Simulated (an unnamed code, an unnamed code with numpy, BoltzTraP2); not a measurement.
# SrO: polar coupling, polarons and model mobilities

Wanted: Fröhlich constants, polaron energies and a first estimate of mobilities in SrO. The cell was relaxed beforehand at this level; its volume lies 6.2 % under that of the starting entry.

Program: the unnamed code. Level of theory: DFT LDA, scalar-relativistic, plane waves, PAW. Results are calculated unless marked as measured.

### 1. Set-up

Symmetry: P6_3/mmc, No. 194, hexagonal system. The conventional cell has a = 3.478 Å, b = 3.478 Å, c = 6.086 Å, α = 90.00°, β = 90.00°, γ = 120.00°. Nearest to Sr lie 6 O at 2.52 Å. O has 6 Sr at 2.52 Å nearest. Farther neighbours and most contacts between anions are not listed.

### 2. Tighter thresholds

The runs that follow take small differences, which need a base closer to rest than an ordinary relaxation gives.

File input.yaml:

```yaml
crystal:
  lattice:
    - [3.4778505174, 0.0, 0.0]
    - [-1.7389252587, 3.0119068987, 0.0]
    - [0.0, 0.0, 6.0863165411]
  atoms:
    - { symbol: Sr, position: [0.3333333333, 0.6666666667, 0.25] }
    - { symbol: Sr, position: [0.6666666667, 0.3333333333, 0.75] }
    - { symbol: O, position: [0.0, 0.0, 0.0] }
    - { symbol: O, position: [0.0, 0.0, 0.5] }
kpoints:
  mp_grid: { grid: [9, 9, 4] }
hamiltonian:
  xc: lda
scf:
  occupations: { method: fixed }
output:
  forces: true
  stress: true
  eigenvalues: true
relax:
  adjacent_minimum: "off"
  f_tol: 0.001
  max_steps: 60
  cell: { stress_tol: 0.01 }
```

On the command line:

```sh
$ dft run input.yaml --threads 2 --pin off --max-ram 5120MiB --backend cpu --events-out ev --progress --plain --runs-dir out
```

Numbers of over 12 decimals in the logs are rounded to 6 here.

The program printed:

```text
Engine: dft, aarch64-unknown-linux-gnu
Pseudopotentials: kind: paw
Pseudopotential: Sr, paw, valence charge 10, recommended cutoff 420 eV (normal), Sr.paw
Pseudopotential: O, paw, valence charge 6, recommended cutoff 420 eV (normal), O.paw
Functional definition: SPW92
  exchange = slater_x
  correlation = pw_c
Crystal: 4 atoms, lattice volume = 63.754 Å³
Basis set: ecut = 420 eV, 1275 PW (Γ)
[...]
F+E_penalty+E_count = -8005.35407421 eV   max|allowed force component| = 3.701e-17 eV/Å   (the final SCF, on the basis selected at the relaxed cell)
  cell:  # Å, volume = 63.7443 Å³
    - [3.477675, 0.0, 0.0]
    - [-1.738838, 3.011755, 0.0]
    - [0.0, 0.0, 6.086011]
  atoms:
    - { symbol: Sr, position: [0.333333, 0.666667, 0.250000] }
    - { symbol: Sr, position: [0.666667, 0.333333, 0.750000] }
    - { symbol: O, position: [0, 0, 0.0] }
    - { symbol: O, position: [0, 0, 0.500000] }
[key lines of the parts left out:]
SCF converged after 5 iterations
Free energy (F): -8005.354074 eV
Fermi energy:    8.843914 eV
P = ⅓ Tr σ = -0.0000 GPa (-0.000 kbar)
```

The job ended after 5.1 s (2 threads of Arm Neoverse V2, shared host; peak memory 0.33 GiB).

Little changed from the start: no atom moved by 0.005 Å and no cell edge by 0.1 %.

Numbers from this step:

- free energy: -8005.3541 eV
- pressure: -4.79e-5 GPa
- energy per atom: -2001.3385 eV
- volume per atom: 15.94 Å³
- VBM k: 0, 0, 0
- CBM k: 0, 0.4444, 0
- gap on the ground-state mesh: 2.970 eV
- direct gap on the ground-state mesh: 3.222 eV

### 3. Effective masses

Central differences along 13 directions give the curvature at each extremum. Two step lengths are used, which the caption names.

File input.yaml:

```yaml
crystal:
  lattice:
    - [3.4776753869, 0.0, 0.0]
    - [-1.7388376934, 3.0117552312, 0.0]
    - [0.0, 0.0, 6.0860107536]
  atoms:
    - { symbol: Sr, position: [0.3333333333, 0.6666666667, 0.25] }
    - { symbol: Sr, position: [0.6666666667, 0.3333333333, 0.75] }
    - { symbol: O, position: [0.0, 0.0, 0.0] }
    - { symbol: O, position: [0.0, 0.0, 0.5] }
kpoints:
  mp_grid: { grid: [9, 9, 4] }
hamiltonian:
  xc: lda
scf:
  occupations: { method: gaussian, width: 0.01 }
  n_extra_bands: 10
output:
  eigenvalues: true
  eigenstates:
    kpoints:
      - [0.0, -0.5, 0.0]
      - [0.004427914, -0.502213957, 0.0]
      - [0.0, -0.496165314, 0.0]
      - [0.0, -0.5, 0.00774895]
      - [0.003131008, -0.498853972, 0.0]
      - [0.003131008, -0.504277036, 0.0]
      - [0.003131008, -0.501565504, 0.005479335]
      - [0.003131008, -0.501565504, -0.005479335]
      [... 204 more points cut here ...]
checkpoint:
  read: start.run
  write: ck
  compress: false
  write_wavefunctions: false
  write_every: 100000
```

The program printed:

```text
[...]
Crystal: 4 atoms, lattice volume = 63.744 Å³
Basis set: ecut = 420 eV, 1275 PW (Γ)
Bands: 26, of which v1, the nominal top of the filled ones, is band 16 counted from 1 (15 counted from 0)
Symmetry: 24 space group operations
[...]
k-points: 36 of 324
[...]
--- Band table (eV; the first three rows and the last of 36) ---
  k-point 0: bands = [... 12 lower, 7.7114, 7.9541, 7.9541, 8.8439, 12.0826, 13.8613, 13.9395, 15.1220, ... 6 higher]
  k-point 1: bands = [... 12 lower, 7.7315, 7.9021, 7.9021, 8.2107, 12.6645, 13.8866, 14.2239, 15.4342, ... 6 higher]
  k-point 2: bands = [... 12 lower, 7.8001, 7.8001, 7.8001, 7.8001, 13.6443, 13.6443, 14.9640, 14.9640, ... 6 higher]
  k-point 35: bands = [... 12 lower, 7.6409, 7.6409, 8.2107, 8.2107, 13.9079, 13.9079, 15.7131, 15.7131, ... 6 higher]
[key lines of the parts left out:]
SCF converged after 7 iterations
Free energy (F): -8005.354074 eV
Fermi energy:    10.328898 eV
```

Wall time 8.3 s (2 threads); peak memory 0.38 GiB.

This step gave:

| Property | Result |
| --- | --- |
| gap | 2.938 eV |
| least direct gap at the extrema | 3.190 eV |

Principal masses from central differences at 0.008 and 0.03 1/Å; none where several bands meet, where no mass tensor could be fitted or where the gap at the point is too small for a parabola. Band extrema:

```
      band  point  k1    k2  k3  valleys in the zone  degeneracy  E - E_VBM (eV)  direct gap there (eV)  m1 (m_e)  m2 (m_e)  m3 (m_e)  DOS mass of one valley (m_e)  conductivity mass (m_e)  non-parabolicity (1/eV)
conduction      M   0  -0.5   0                    3           1           2.938                   3.19      0.51     0.537      1.54                          0.75                    0.671                        -
conduction      Γ   0     0   0                    1           1           3.239                  3.239     0.319     0.319     0.366                         0.334                    0.333                        -
   valence      Γ   0     0   0                    1           1               0                  3.239     0.328      1.99      1.99                          1.09                     0.74                        -
   valence      M   0  -0.5   0                    3           1         -0.2522                   3.19         -         -         -                             -                        -                        -
```

The refined gap is 2.938 eV, 32 meV under the value on the ground-state mesh, which misses an extremum.

### 4. Deformation potentials

Levels of different cells share no zero. Differences between bands need none; single edges are taken against the potential at the nuclei.

This step: DFT LDA, scalar-relativistic, plane waves, PAW (unnamed code with numpy post-processing).

This step gave:

- modulus for uniform scaling (Voigt): 100.8 GPa
- conduction volume potential: 2.236 eV, from the electrostatic potential at the nuclei
- valence volume potential: 2.151 eV, from the electrostatic potential at the nuclei
- longitudinal constants: 165.8, 165.8, 252.4 GPa, along x, y and z of the run's Cartesian frame, ions relaxed
- effective acoustic potentials: 2.38, 2.82 eV, electrons and holes, as the scattering model takes them: the volume part, with a shear part where a uniaxial potential or b and d were obtained; below cubic symmetry the r.m.s. over the strain directions that were run, each counted once
- bulk modulus: 99.7 GPa
- volume deformation potential of the gap: 0.085 eV, dE_gap/dlnV
- pressure coefficient of the gap: 2.5 meV/GPa

Central differences at +-0.005; hydro per unit volume strain; mean over a degenerate set; potential at the nuclei: smooth potential under a Gaussian of 0.2 Å, mean over atoms; neither reference gives absolute potentials. Deformation, by row:

```
strain        band  point  kx (Å⁻¹)  ky (Å⁻¹)  kz (Å⁻¹)  dE/d(strain), from the electrostatic potential at the nuclei (eV)  the same from the deepest semicore band (eV)  lowest branch less the mean (eV)  highest branch less the mean (eV)
 hydro  conduction      M    -0.903     0.522         0                                                              2.236                                             -                                 -                                  -
 hydro  conduction      Γ         0         0         0                                                             -3.764                                             -                                 -                                  -
 hydro     valence      Γ         0         0         0                                                              2.151                                             -                                 -                                  -
    xx  conduction      M    -0.903     0.522         0                                                              1.663                                             -                                 -                                  -
    xx  conduction      M         0    -1.043         0                                                              2.771                                             -                                 -                                  -
    xx  conduction      Γ         0         0         0                                                             -4.375                                             -                                 -                                  -
    xx     valence      Γ         0         0         0                                                              3.811                                             -                                 -                                  -
    zz  conduction      M    -0.903     0.522         0                                                              2.639                                             -                                 -                                  -
    zz  conduction      Γ         0         0         0                                                             -2.543                                             -                                 -                                  -
    zz     valence      Γ         0         0         0                                                              -1.17                                             -                                 -                                  -
```

One per cent more volume, by uniform scaling, moves the gap of 2.94 eV by +1 meV.

### 5. Linear response at Γ

Polar scattering is set by the two dielectric constants and the longitudinal optical modes, which linear response at the zone centre gives.

This step: DFT LDA, scalar-relativistic, plane waves, PAW (unnamed code).

input.yaml, the sections that differ from step 3:

```yaml
scf:
  occupations: { method: fixed }
output:
  eigenvalues: true
phonons:
  method: dfpt
  dielectric: true
  rigid_motions: translations
# crystal, kpoints, hamiltonian: as in step 3
# checkpoint: removed
```

The program printed:

```text
[...]
Crystal: 4 atoms, lattice volume = 63.744 Å³
Basis set: ecut = 420 eV, 1275 PW (Γ), exchange–correlation on 48×48×96 points (8 copies of the dense FFT grid, shifted against one another)
Bands: 20, of which v1, the nominal top of the filled ones, is band 16 counted from 1 (15 counted from 0)
Symmetry: 24 space group operations
k-points: 95 of 324 (irreducible under 2 space group operations, time reversal used)
[...]
optical modes at Γ + LO–TO along q̂ = [1.0000, 0.0000, 0.0000]:
      ω (cm⁻¹)  modes    IR ((D/Å)²/amu)
[...]
optical modes at Γ + LO–TO along q̂ = [0.0000, 1.0000, 0.0000]:
      ω (cm⁻¹)  modes    IR ((D/Å)²/amu)
[...]
optical modes at Γ + LO–TO along q̂ = [0.0000, 0.0000, 1.0000]:
      ω (cm⁻¹)  modes    IR ((D/Å)²/amu)
[...]
245.04      1             0.0000
        274.13      2            34.3365
        485.42      1             0.0000
        491.19      1            23.3053
[key lines of the parts left out:]
SCF converged after 8 iterations
Free energy (F): -8005.354076 eV
Fermi energy:    8.843911 eV
```

Run time: 67 s. Hardware: 2 threads; peak memory 0.72 GiB; 2.2 min of CPU time.

This step gave:

```
point group : 6/mmm
```

ε∞:

```
3.93 0.00 0.00
0.00 3.93 0.00
0.00 0.00 4.17
```

ε₀ (ions relaxed, fixed cell):

```
11.58  0.00  0.00
 0.00 11.58  0.00
 0.00  0.00 18.59
```

Born charge (rows field, columns displacement) (e), principal values of the symmetric part by kind of site:

```
atom  atoms with these values    low  middle   high   mean
 Sr1                        2   2.24    2.24   2.61   2.37
  O3                        2  -2.61   -2.24  -2.24  -2.37
```

In full for O3:

```
-2.24  0.00  0.00
 0.00 -2.24  0.00
 0.00  0.00 -2.61
```

Transverse modes. Infrared lines, with heights relative to the strongest:

```
position (cm⁻¹)  label  IR intensity ((D/A)^2/amu), degenerate modes summed, relative
            124    E2g                                                            0.0
            214    E2u                                                            0.0
            232    A2u                                                             68
            245    B1g                                                            0.0
            274    E1u                                                            100
            485    B2u                                                            0.0
```

No LO-TO term; unit eigenvectors of the mass-weighted matrix. The modes at Γ (shares of kinetic energy by element, %):

```
mode  frequency (cm⁻¹)  symmetry  Sr %  O %
   1               0.0         -    85   15
   2               0.0         -    85   15
   3               0.0         -    85   15
   4             123.8       E2g   100    0
   5             123.8       E2g   100    0
   6             214.0       E2u     0  100
   7             214.0       E2u     0  100
   8             232.5       A2u    15   85
   9             245.0       B1g   100    0
  10             274.1       E1u    15   85
  11             274.1       E1u    15   85
  12             485.4       B2u     0  100
```

Displacements in mode 4 (123.8 cm⁻¹), the largest set to 1:
```
Sr1  0.00 -1.00  0.00
Sr2  0.00  1.00  0.00
O3   0.00  0.00  0.00
O4   0.00  0.00  0.00
```

Displacements in mode 6 (214.0 cm⁻¹), the largest set to 1:
```
Sr1  0.00  0.00  0.00
Sr2  0.00  0.00  0.00
O3   0.19  1.00  0.00
O4  -0.19 -1.00  0.00
```

The ions raise the dielectric constant from 4.01 to 13.9, as means over the axes. At Γ itself the modes leave out the LO-TO term; with it the longitudinal polar modes lie above their transverse partners.

### 6. Models fed with these numbers

The masses and dielectric data now enter closed formulas: Feynman's polaron for polar coupling, and, with the potentials and the stiffness, relaxation times for acoustic, polar and impurity scattering.

This step: DFT LDA, scalar-relativistic, plane waves, PAW (unnamed code with numpy post-processing).

This step gave:

```
electron hydrogenic level          : 47.1 meV, effective-mass donor or acceptor, conductivity mass and static constant
electron bohr radius               : 11 Å
hole hydrogenic level              : 52 meV, effective-mass donor or acceptor, conductivity mass and static constant
hole bohr radius                   : 9.96 Å
Fröhlich estimate of the gap shift : -304 meV, zero-point, weak-coupling estimate
Wannier exciton binding            : 297, 24.7 meV, with eps_inf and with eps_static
```

Parabolic valleys; elastic rates added, polar scattering with in-scattering (Rode's ladder). Electrons at 300 K, model:

```
n = N_ionised (cm^-3)  mobility (cm²/Vs)  |S| (uV/K)  conductivity (S/cm)  power factor (uW/cm K²)
              1.00e15               52.9        1093              0.00848                   0.0101
              1.00e16               52.7         895               0.0845                   0.0677
              1.00e17               51.4         698                0.823                    0.401
              1.00e18               45.8         504                 7.34                     1.86
              1.00e19               35.5         313                 56.8                     5.55
              1.00e20                 26         136                  416                     7.73
```

(Part 1 of 2 ends here.)

[Launcher and loader lines and one remark on files are left out of these logs.]

[Logs are printed without paths, hosts, clocks, repeated set-up lines and the standing remarks that a program may print on its own settings, such as how far it seeks lower states.]

[Hosts, paths, dates, database ids (printed as entryN), source tags and the programs' standing remarks are cut or masked in the printed files.]
